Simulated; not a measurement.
# MoS2 (model structure): second-harmonic generation and kin

How strongly does MoS2 (model structure) double the frequency of light? The cell was made here by substitution or stacking, whether or not such a phase is known.

Main program and level: unnamed code; DFT, PBE, plane-wave PAW, default files, scalar-relativistic, independent-particle optical response without local fields.

**1. The structure**

The cell holds 3 atoms: 1 Mo and 2 S. Cell: a = 3.122 Å, b = 3.122 Å, c = 29.917 Å, α = 90.0°, β = 90.0°, γ = 120.0°. All W replaced by Mo in a single layer of WS2. Vacuum lies along c. The height across the vacuum is the one that the program set for its solve, not the one typed.

**2. Relaxation**

Spectra hang on bond lengths, so the cell is first brought to its minimum.

This step: DFT, PBE, plane-wave PAW, default files, scalar-relativistic, relaxation.

Input file input.yaml:

```yaml
crystal:
  lattice:
    - [3.12189991, 0.0, 0.0]
    - [-1.56094996, 2.70364463, 0.0]
    - [0.0, 0.0, 19.11892362]
  atoms:
    - { symbol: Mo, position: [0.66666667, 0.33333333, 0.5] }
    - { symbol: S, position: [0.0, 0.0, 0.5799877] }
    - { symbol: S, position: [0.0, 0.0, 0.4200123] }
  periodic: [true, true, false]
kpoints:
  mp_grid: { grid: [10, 10, 1] }
scf:
  occupations: { method: fermi_dirac, width: 0.05 }
hamiltonian:
  xc: pbe
  pseudopotentials: { kind: paw }
output:
  forces: true
  stress: true
relax:
  f_tol: 0.02
  max_steps: 50
  cell: {}
```

Run with:

```sh
> dft run input.yaml --threads 4 --pin off --max-ram 8192MiB --backend cpu --events-out ev --progress --plain --runs-dir out
```

Numbers of over 12 decimals in the logs are rounded to 6 here.

Log:

```text
[...]
cell:  # Å, volume = 262.7976 Å³
    - [3.184825, 2.944936330195944e-9, 0]
    - [-1.592412, 2.758139, 0]
    - [0, 0, 29.917115]
  atoms:
    - { symbol: Mo, position: [0.666667, 0.333333, 0.319532] }
    - { symbol: S, position: [2.4671622746470687e-17, 3.70074342231036e-17, 0.371767] }
    - { symbol: S, position: [2.4671622746470687e-17, 3.70074342231036e-17, 0.267296] }
[key lines of the parts left out:]
SCF converged after 6 iterations
Free energy (F): -6762.816054 eV
Fermi energy:    -5.065532 eV
P = ½ c Tr σ = -0.0117 N/m
```

The job ended after 6.2 s (4 threads of AMD EPYC 7R43, shared host; peak memory 0.56 GiB).

With the open boundary the program solves in a cell lengthened to 29.9 Å along the normal; volumes below are of that cell.

The steps of the relaxation:

```
step  energy less that of the first step (eV)  largest force component (eV/Å)  volume (Å³)
   1                                   0.0000                          1.1116       252.52
   2                                  -0.0946                          0.1170       261.86
   3                                  -0.0952                          0.0474       263.78
   4                                  -0.0956                          0.0020       262.80
  5*                                  -0.0959                          0.0021       262.80
```

Relaxation steps marked * repeat the geometry before them on a plane-wave basis chosen anew for their cell, so energy and pressure can jump there.

Forces are held to the 12 operations that the run works with; a distortion that breaks them can't arise in this run.

```
cell as run  before  after  change
      a (Å)   3.122  3.185  +2.0 %
      b (Å)   3.122  3.185  +2.0 %
```

The atoms that moved most (Å, along periodic axes as changes of fractional coordinates times the final cell, across vacuum about the mean position):

```
atom     dx     dy      dz  length
  S3  0.000  0.000  -0.033   0.033
  S2  0.000  0.000   0.033   0.033
```

The relaxed structure:

```
Mo S
1.0
     3.18482    0.00000    0.00000
    -1.59241    2.75814    0.00000
     0.00000    0.00000   29.91711
Mo S
1 2
Cartesian
  1.5924 0.9194 9.5595
  0.0000 0.0000 11.1222
  0.0000 0.0000 7.9967
```

The relaxation ends with a largest force component of 0.0021 eV/Å.

**3. Ground state and bands**

First the ground state: is it a metal or has it a gap?

This step: DFT, PBE, plane-wave PAW, default files, scalar-relativistic, ground state.

Input file input.yaml:

```yaml
crystal:
  lattice:
    - [3.1848245379, 2.9e-09, 0.0]
    - [-1.5924122715, 2.758138955, 0.0]
    - [0.0, 0.0, 18.13]
  atoms:
    - { symbol: Mo, position: [0.6666666667, 0.3333333333, 0.5] }
    - { symbol: S, position: [0.0, 0.0, 0.5861963041] }
    - { symbol: S, position: [0.0, 0.0, 0.4138036959] }
kpoints:
  mp_grid: { grid: [10, 10, 1] }
  band_path:
    path:
      - [0.0, 0.0, 0.0]
      - [0.5, 0.0, 0.0]
      - [0.33333333, 0.33333333, 0.0]
      - [0.0, 0.0, 0.0]
    npoints: 20
scf:
  occupations: { method: fermi_dirac, width: 0.05 }
  n_extra_bands: 7
hamiltonian:
  xc: pbe
  pseudopotentials: { kind: paw }
output:
  forces: true
  stress: true
  populations: true
  write_bands: true
  write_density: true
  write_potential: true
  elf: true
  volumetric_format: npy
```

Log:

```text
[...]
Crystal: 3 atoms, lattice volume = 159.257 Å³
Basis set: ecut = 420 eV, 3121 PW (Γ), exchange–correlation on 48×48×250 points (8 copies of the dense FFT grid, shifted against one another)
Bands: 20, of which v1, the nominal top of the filled ones, is band 13 counted from 1 (12 counted from 0)
[...]
k-points: 14 of 100 (time reversal used)
[...]
SCF 1 converged in 8 iterations: F = -6762.816058 eV  dr2 = 3.21e-10
[...]
SCF converged after 8 iterations
[...]
Free energy (F): -6762.816058 eV
[...]
Fermi energy:    0.377600 eV
[...]
```

Elapsed: 2.7 s, on 4 threads; peak memory 0.51 GiB.

Read-outs, printed or worked out from the files:

| Item | Value |
| --- | --- |
| free energy | -6762.8161 eV |
| Fermi energy | 0.3776 eV |
| gap by band count | 1.793 eV |
| electrons | 26 |
| symmetry operations | 12 |
| gap on the path | 1.655 eV |
| least direct gap on the path | 1.675 eV |

There is a gap, 1.66 eV on the path.

**4. Spectrum**

With the density converged, the vertical transitions are summed over the zone.

This step: DFT, PBE, plane-wave PAW, default files, scalar-relativistic, independent-particle optical response without local fields.

input.yaml, the sections that differ from step 3:

```yaml
kpoints:
  mp_grid: { grid: [10, 10, 1] }
scf:
  occupations: { method: fixed }
output:
  optics:
    e_range: [0, 15]
    de: 0.05
    sigma: 0.1
    nscf_kmesh: { grid: [18, 18, 1] }
    bands: { spectra_wanted_up_to: 15 }
# crystal, hamiltonian: as in step 3
```

Log:

```text
[...]
Crystal: 3 atoms, lattice volume = 159.257 Å³
Basis set: ecut = 420 eV, 3121 PW (Γ)
Bands: 17, of which v1, the nominal top of the filled ones, is band 13 counted from 1 (12 counted from 0)
Symmetry: 12 space group operations
[...]
k-points: 14 of 100 (time reversal used)
[...]
SCF iter   1: F=—  HF=-6762.807967 eV  |F-HF|=—  |Δ(HF+E_count)|=         —  Δρ=3.15e-3  dr2=4.88e-3  ethr=1.77e-3  ⟨swp⟩=5.9  Hψ=1246  notcnv=0  defer=25
[...]
SCF iter   9: F=-6762.816222 eV  HF=-6762.816222 eV  |F-HF|=9.09e-12  |Δ(HF+E_count)|=   1.22e-9  Δρ=6.30e-8  dr2=3.49e-12  ethr=1.00e-12  ⟨swp⟩=6.1  Hψ=1349  notcnv=0
SCF 1 converged in 9 iterations: F = -6762.816222 eV  dr2 = 3.49e-12
[...]
NSCF: frozen V_eff on 37 k-points
[...]
output.optics: what the bands over the 48 summed would add to eps1, eps2 and the energy-loss function is held between a lower and an upper bound (9 Lanczos steps). eps1, eps2 and their loss function (loss_summed_bands) are given on every row as the summed bands alone make them. Along an axis, on a row where the two bounds hold the loss function to about 1 % of the greater of itself and 0.5 % of |1/eps|, its cell (loss_completed) is given, with the completed eps1 and eps2 that it is formed of (a cell that is left empty reads nan in the table and null in the record). The two bounds hold it so along every axis on all 301 rows up to 15.000 eV. [rest of the remark cut]
SCF converged after 9 iterations
Free energy (F): -6762.816222 eV
[...]
Internal energy: -6762.816222 eV  (E = F + TS)
E sigma→0 (E₀):  -6762.816222 eV
Fermi energy:    -0.497308 eV
[...]
--- Band table (eV; the first three rows and the last of 14) ---
  k-point 0: bands = [... 9 lower, -2.2626, -2.0019, -2.0019, -0.4973, 2.2558, 2.2558, 2.5034, 2.5034]
  k-point 1: bands = [... 9 lower, -2.8812, -2.2291, -1.6143, -0.5773, 2.0879, 2.1340, 2.3421, 2.5052]
  k-point 2: bands = [... 9 lower, -2.7210, -2.5435, -1.6437, -0.9449, 1.7030, 2.0047, 2.1581, 3.0221]
  k-point 13: bands = [... 9 lower, -3.9544, -3.4555, -2.5222, -0.6331, 1.2960, 2.5944, 2.8860, 4.2786]
```

Elapsed: 18 s, on 4 threads; peak memory 0.99 GiB; 71 s of CPU time.

In the SCF lines HF is the Harris–Foulkes energy and dr2 the Hartree energy of the density residual, in eV; the loop may stop once dr2 is under the threshold and the program's other checks hold. Hψ counts applications of the Hamiltonian.

Read-outs, printed or worked out from the files:

```
static polarisability along x                         : 7.335 Å
onset (0.5 % absorbance, or the direct gap if higher) : 1.675 eV
strongest absorbance peak                             : 2.850 eV
peak absorbance                                       : 29.41 %
least direct gap on the mesh                          : 1.675 eV
bands summed                                          : 48
spectra valid up to                                   : 19.41 eV
program's estimate of the k-sum error in Im epsilon   : 0.08 %
electrons in the f-sum                                : 19.73
```

The absorbance of the free sheet, E ∥ x or y has structure finer than the step of the table below, so its rows give means over 0.5 eV, whole bins alone (the curve runs from 0 to 15 eV). Peaks (eV: height): 2.85: 29.4, 4.35: 18.8, 6.25: 16.3, 7.70: 9.85, 10.75: 18.6, 12.15: 14.5.

The absorbance of the free sheet, E ∥ x or y by photon energy; means over each step:

photon energy (eV), absorbance of the free sheet, E ∥ x or y (%) and a bar:
```
      1.0        0.0 
      1.5        0.7 #
      2.0        4.6 #######
      2.5       13.1 ####################
      3.0       19.8 ##############################
      3.5       14.9 ######################
      4.0       15.0 #######################
      4.5       16.7 #########################
      5.0       15.5 #######################
      5.5       12.6 ###################
      6.0       14.8 ######################
      6.5       11.2 #################
      7.0        8.8 #############
      7.5        9.0 ##############
      8.0        4.7 #######
      8.5        4.4 #######
      9.0        8.2 ############
      9.5        9.2 ##############
     10.0       11.7 ##################
     10.5       17.1 ##########################
     11.0       16.1 ########################
     11.5       12.4 ###################
     12.0       12.9 ###################
     12.5       10.9 #################
     13.0       10.2 ###############
     13.5        9.7 ###############
     14.0        9.0 ##############
     14.5        7.8 ############
```

**5. Second-order susceptibility**

The static χ(2) follows from first-order wave functions by the 2n+1 theorem, local fields included.

This step: DFT, PBE, plane-wave PAW, default files, scalar-relativistic, static second-order response by perturbation theory.

input.yaml, the sections that differ from step 4:

```yaml
crystal:
  lattice:
    - [3.1848245379, 2.9e-09, 0.0]
    - [-1.5924122715, 2.758138955, 0.0]
    - [0.0, 0.0, 18.13]
  atoms:
    - { symbol: Mo, position: [0.6666666667, 0.3333333333, 0.5] }
    - { symbol: S, position: [0.0, 0.0, 0.5861963041] }
    - { symbol: S, position: [0.0, 0.0, 0.4138036959] }
  periodic: [true, true, false]
dielectric:
  raman: true
# kpoints, scf, hamiltonian: as in step 4
# output: removed
```

Log:

```text
[...]
Crystal: 3 atoms, lattice volume = 263.973 Å³
Basis set: ecut = 420 eV, 5237 PW (Γ), exchange–correlation on 48×48×432 points (8 copies of the dense FFT grid, shifted against one another)
Bands: 17, of which v1, the nominal top of the filled ones, is band 13 counted from 1 (12 counted from 0)
[...]
k-points: 31 of 100 (irreducible under 2 space group operations, time reversal used)
[...]
SCF 1 converged in 10 iterations: F = -6762.816055 eV  dr2 = 2.58e-12
[...]
DFPT response loops at Γ: preconditioner auto → none (the input reference at scf.mixing.eps_inf says where Resta's filter doesn't serve); β = 0.50; Broyden in place of MSR1
[...]
Bands: 14, of which v1, the nominal top of the filled ones, is band 13 counted from 1 (12 counted from 0)
k-points: 171
[...]
SCF 1 converged in 6 iterations: F = -6762.809281 eV  dr2 = 2.29e-11
[...]
SCF converged after 10 iterations
Free energy (F): -6762.816055 eV
[...]
Fermi energy:    -5.940472 eV
[...]
ε∞ (high-frequency dielectric tensor):
[...]
α∞ (the layer's polarisability for a field applied outside it; Å, Gaussian; ε∞ is over the cell's 30.051 Å):
[...]
solved inside a basis spanned on kpoints, on 18×18×2 k-points transformed towards the longest dipole: ε∞ is read to err by 1.2e-2, Z* by 1.5e-2 e (field_mesh: kpoints solves on kpoints); Z* is corrected for what the basis lacks
[...]
```

Wall time 5.2 min (4 threads); peak memory 2.6 GiB; 20 min of CPU time.

This step gave:

```
largest chi(2) component at low energy : 10.79 nm pm/V
```

Static second-order susceptibility; symmetry ties some of these components together, cell value times cell height. Chi2, by row:

```
component  χ(2) (nm·pm/V)
      xxy          -10.79
      yyy           10.79
```

**6. Results**

```yaml
gap_on_the_path: 1.66 eV
least_direct_gap_on_the_path: 1.67 eV
static_polarisability_along_x: 7.34 Å
onset_0p5_absorbance_or_the_direct_gap_if_higher: 1.67 eV
strongest_absorbance_peak: 2.85 eV
peak_absorbance: 29.4 %
largest_chi_2_component_at_low_energy_second_order_susceptibility: 10.8 nm pm/V
```

The largest component at low energy is 10.8 nm pm/V. In the base spectrum excitons and phonon-assisted transitions are missing, and so are local fields; PBE gaps are as a rule too small, which pulls the onset down and the polarisability up. In the base run ε includes the program's bounded estimate of what the bands above those summed add. In the base run the cell is 18.1 Å high, and the in-plane polarisability is (ε − 1) times that height over 4π; a run in another cell uses its own height.

[Logs are printed without paths, hosts, clocks, repeated set-up lines and the standing remarks that a program may print on its own settings, such as how far it seeks lower states.]

[Hosts, paths, dates, database ids (printed as entryN), source tags and the programs' standing remarks are cut or masked in the printed files.]
